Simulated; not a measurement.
# Magnetic state of EuNi2Ge2 from several starts, part 2 of 2

Aim: find out whether EuNi2Ge2 carries moments, and which collinear order costs least.

Plane-wave spin-polarised DFT; first run at LDA with U = 3.6 eV on Eu f; each input names its own settings.

So far. Step 2 (Start 1: ferro +++): The run ends ferromagnetic, with moments up to 6.81 μB; some typed moments fell under 0.15 μB. Step 3 (Start 2: ferri ++−): The run ends ferromagnetic, with moments up to 6.81 μB; some typed moments fell under 0.15 μB.

In doubt: couplings from runs with rigid moments are approximate, which bears on exchange couplings and what follows from them.

**5. Start 4: antiferro q=(1/2,1/2,1/2) +−+−−+**

Level of this step: LDA with U = 3.6 eV on Eu f; plane-wave spin-polarised DFT, collinear, default PAW files, self-consistent single point.

This order needs a doubled cell of 10 atoms.

input.yaml reads:

```yaml
crystal:
  lattice:
    - [-4.1062990992, 4.1062990992, 10.0492602558]
    - [0.0, 0.0, 10.0492602558]
    - [0.0, 4.1062990992, 0.0]
  atoms:
    - { symbol: Eu, position: [0.0, 0.0, 0.0], spin: 7.0 }
    - { symbol: Eu, position: [0.5, 0.0, 0.0], spin: -7.0 }
    - { symbol: Ni, position: [0.5, 0.75, 0.5], spin: 1.0 }
    - { symbol: Ni, position: [0.0, 0.75, 0.5], spin: -1.0 }
    - { symbol: Ni, position: [0.0, 0.25, 0.5], spin: -1.0 }
    - { symbol: Ni, position: [0.5, 0.25, 0.5], spin: 1.0 }
    - { symbol: Ge, position: [0.0, 0.63527249, 0.0] }
    - { symbol: Ge, position: [0.5, 0.63527249, 0.0] }
    - { symbol: Ge, position: [0.0, 0.36472751, 0.0] }
    - { symbol: Ge, position: [0.5, 0.36472751, 0.0] }
magnetization:
  spin_polarized: true
kpoints:
  mp_grid: { grid: [6, 12, 12] }
hamiltonian:
  xc: lda
  hubbard:
    sites: [{ species: Eu, l: f, u_eff: 3.6 }]
    projectors: ortho-atomic
scf:
  occupations: { method: fermi_dirac, width: 0.1 }
checkpoint:
  write: ground.run
  compress: false
  write_wavefunctions: false
  write_every: 100000
```

Launch:

```bash
dft run input.yaml --threads 4 --pin off --max-ram 8192MiB --backend cpu --events-out ev --progress --plain --runs-dir out
```

Numbers of over 12 decimals in the logs are rounded to 6 here.

What it wrote:

```text
basis.fft_grid_basis auto: the FFT boxes are laid along the combinations [[1, -1, -1], [0, 1, 0], [0, 0, 1]] of the cell's own vectors, 4.106, 10.049 and 4.106 Å long. The dense box has 30×72×30 points. Along the cell's own vectors, as sized, it would have 80×72×30, 2.67 times as many. basis.fft_grid_basis: typed keeps the cell's own vectors: state it where this run's energies or levels are differenced outside the engine with another run's, or held beside a run that keeps those vectors.
Engine: dft, aarch64-unknown-linux-gnu
Pseudopotentials: kind: paw
[...]
SCF iter  12: F=—  HF=-57093.465891 eV  |F-HF|=—  |Δ(HF+E_count)|=   1.47e-2  Δρ=1.43e-3 (↑1.43e-3 ↓1.41e-3)  dr2=1.23e-2  dr2_m=1.40e-3  M=0.001 μB ∫|m|=14.173 μB  β_m=0.38  ethr=3.02e-6  ⟨swp⟩=2.3  Hψ=60089  notcnv=0
SCF iter  13: F=—  HF=-57093.470976 eV  |F-HF|=—  |Δ(HF+E_count)|=   5.09e-3  Δρ=1.31e-3 (↑1.31e-3 ↓1.31e-3)  dr2=6.19e-3  dr2_m=8.28e-4  M=0.003 μB ∫|m|=14.149 μB  β_m=0.58  ethr=3.02e-6  ⟨swp⟩=3.2  Hψ=82181  notcnv=0
SCF iter  14: F=—  HF=-57093.471735 eV  |F-HF|=—  |Δ(HF+E_count)|=   7.59e-4  Δρ=2.98e-4 (↑2.98e-4 ↓2.92e-4)  dr2=9.12e-4  dr2_m=4.66e-6  M=0.001 μB ∫|m|=14.158 μB  β_m=0.62  ethr=3.02e-6  ⟨swp⟩=2.0  Hψ=74543  notcnv=0
```

The job ended after 5 min (4 threads of Arm Neoverse V2, shared host; peak memory 4.5 GiB).

Residual by cycle:

cycle, log10 residual and a bar from the least value:
```
        1        1.4 ##############################
        2        0.8 ##########################
        3        0.7 #########################
        5       -0.6 ################
        6       -1.0 ##############
        7       -0.5 #################
        8       -0.5 #################
        9       -1.2 #############
       10       -1.3 ############
       12       -1.9 ########
       13       -2.2 ######
       14       -3.0
```

The run was cut off at its time limit.

After 14 cycles the residual stands at 9.1e-4.

**6. Start 5: antiferro q=(0,0,1/2) +−+−+−**

The cell is doubled to 10 atoms to hold this order.

input.yaml, the sections that differ from step 5:

```yaml
crystal:
  lattice:
    - [-2.0531495496, 2.0531495496, 5.0246301279]
    - [2.0531495496, -2.0531495496, 5.0246301279]
    - [4.1062990992, 4.1062990992, -10.0492602558]
  atoms:
    - { symbol: Eu, position: [0.0, 0.0, 0.0], spin: 7.0 }
    - { symbol: Eu, position: [0.0, 0.0, 0.5], spin: -7.0 }
    - { symbol: Ni, position: [0.25, 0.75, 0.25], spin: 1.0 }
    - { symbol: Ni, position: [0.25, 0.75, 0.75], spin: -1.0 }
    - { symbol: Ni, position: [0.75, 0.25, 0.25], spin: 1.0 }
    - { symbol: Ni, position: [0.75, 0.25, 0.75], spin: -1.0 }
    - { symbol: Ge, position: [0.63527249, 0.63527249, 0.0] }
    - { symbol: Ge, position: [0.63527249, 0.63527249, 0.5] }
    - { symbol: Ge, position: [0.36472751, 0.36472751, 0.0] }
    - { symbol: Ge, position: [0.36472751, 0.36472751, 0.5] }
kpoints:
  mp_grid: { grid: [12, 12, 6] }
# magnetization, hamiltonian, scf, checkpoint: as in step 5
```

What it wrote:

```text
Engine: dft, aarch64-unknown-linux-gnu
Pseudopotentials: kind: paw
Pseudopotential: Eu, paw, valence charge 17, recommended cutoff 420 eV (normal), Eu.paw
Pseudopotential: Ni, paw, valence charge 18, recommended cutoff 420 eV (normal), Ni.paw
Pseudopotential: Ge, paw, valence charge 14, recommended cutoff 420 eV (normal), Ge.paw
Functional definition: SPW92
  exchange = slater_x
  correlation = pw_c
Crystal: 10 atoms, lattice volume = 169.448 Å³
Basis set: ecut = 420 eV, 3343 PW (Γ)
[...]
SCF iter  11: F=—  HF=-57093.462645 eV  |F-HF|=—  |Δ(HF+E_count)|=   1.55e-2  Δρ=1.50e-3 (↑1.23e-3 ↓1.50e-3)  dr2=1.05e-2  dr2_m=2.86e-4  M=0.001 μB ∫|m|=14.145 μB  β_m=0.77  ethr=1.94e-5  ⟨swp⟩=2.8  Hψ=63387  notcnv=0
SCF iter  12: F=—  HF=-57093.470481 eV  |F-HF|=—  |Δ(HF+E_count)|=   7.84e-3  Δρ=1.81e-3 (↑1.81e-3 ↓1.71e-3)  dr2=1.90e-2  dr2_m=3.84e-4  M=0.005 μB ∫|m|=14.124 μB  β_m=0.61  ethr=6.46e-6  ⟨swp⟩=2.1  Hψ=64480  notcnv=0
SCF iter  13: F=—  HF=-57093.467937 eV  |F-HF|=—  |Δ(HF+E_count)|=   2.54e-3  Δρ=9.33e-4 (↑9.33e-4 ↓8.48e-4)  dr2=5.01e-3  dr2_m=1.35e-4  M=0.005 μB ∫|m|=14.128 μB  β_m=0.80  ethr=6.46e-6  ⟨swp⟩=2.0  Hψ=35885  notcnv=0
```

It took 5 min on 4 threads; peak memory 4.6 GiB.

Residual by cycle:

cycle, log10 residual and a bar from the least value:
```
        1        1.4 ##############################
        2        0.6 #######################
        3        0.7 ########################
        4       -0.1 ##################
        5       -0.5 ###############
        6       -0.7 #############
        8       -0.8 ############
        9       -1.4 #######
       10       -1.5 ######
       11       -2.0 ###
       12       -1.7 #####
       13       -2.3
```

The run was cut off at its time limit.

After 13 cycles the residual stands at 0.0050.

**7. Ranking**

Lowest of the starts tried; no proof of the ground state; magnetic atoms are those with over 0.25 μB in the lowest state with moments; «order kept» is no where a typed moment turned over or fell under 0.15 μB. Ranking, by row:

```
typed order    final state  order kept  energy over the lowest (meV an atom)  energy (meV a magnetic atom)  largest moment (μB)  net moment (μB a cell)  atoms
  ferri ++-  ferromagnetic          no                                     0                             0                 6.81                   7.065      5
  ferro +++  ferromagnetic          no                                     0                             0                 6.81                   7.065      5
```

**8. Results**

| Item | Value |
| --- | --- |
| lowest state found | ferromagnetic (typed ferri ++−) |
| largest site moment in that state | 6.81 μB |
| net moment a cell in that state | 7.07 μB |

What this shows: Of the runs that finished, the ferromagnetic state from the start «ferri ++−» lies lowest, with moments up to 6.81 μB. A coupling run on the lowest state with moments reads a negative rotation (-2.7 meV a cell at q = (-0.50, -0.50, -0.50) of its cell, a point of a coarse mesh), so another order, collinear or not, may lie lower; for orders in the ranking the self-consistent energies outweigh this reading. Not in the ranking, since the run did not finish: «antiferro q=(0,0,1/2) +−+−−+», «antiferro q=(1/2,1/2,1/2) +−+−−+» and «antiferro q=(0,0,1/2) +−+−+−».

**Limits.** Only free energies at a smearing of 0.1 eV are compared; with states at the Fermi level the differences shift at zero width. Only 1 distinct end states were reached, which is no proof of the ground state: further patterns and wavevectors are not in the ranking. The cell is a computed entry of a database, at its computed volume; whether it is the phase that this substance takes at low temperature was not checked, so the results belong to this structure alone. The 4f shell is half filled, so it carries no orbital moment to first order.

[Logs and program files are shortened in this print: banners, set-up blocks, solver, clock and traceback lines can be left out without a mark of their own.]

[Logs are printed without paths, hosts, clocks, repeated set-up lines and the standing remarks that a program may print on its own settings, such as how far it seeks lower states.]

[Hosts, paths, dates, database ids (printed as entryN), source tags and the programs' standing remarks are cut or masked in the printed files.]

[Where a cell is said to come from a database of computed structures, the database is the Materials Project.]
